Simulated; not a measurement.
# Which magnetic ion is it?

The database entry behind the starting cell has ideal inner coordinates that were not refined, so it need not match the best structure at ambient conditions.

A crystal has the composition MCl2, where M is a 3d element. A calculation (PBE+U, spin-orbit coupling in second variation) gives:

| Quantity | Value |
| --- | --- |
| S | 5/2 |
| g | 2.0026 (isotropic) |
| D, with anisotropic exchange | -492 MHz |
| moment in its sphere | 4.52 μB |

**Question.** Which ion is it, and why?

The crystal is MnCl2 (Scacchite), space group R-3m. The spin sits on Mn, with 6 Cl at 2.58 Å round it. With the usual charges of the other elements M must be +2. The high-spin ion of that charge with S = 5/2 in this row is Mn²⁺ high-spin d⁵. Low-spin ions are left aside. The shift from the free-electron value is small, as for a half-filled shell without orbital momentum.

Cost of the run (SCF, magnetic anisotropy and fields at the nuclei, PBE+U, spin-polarised, MnCl2, 3 atoms, k-mesh 6×6×6, cutoff 420 eV): 37 s of wall time on 2 threads of Arm Neoverse V2, shared host.

[Hosts, paths, dates, database ids (printed as entryN), source tags and the programs' standing remarks are cut or masked in the printed files.]
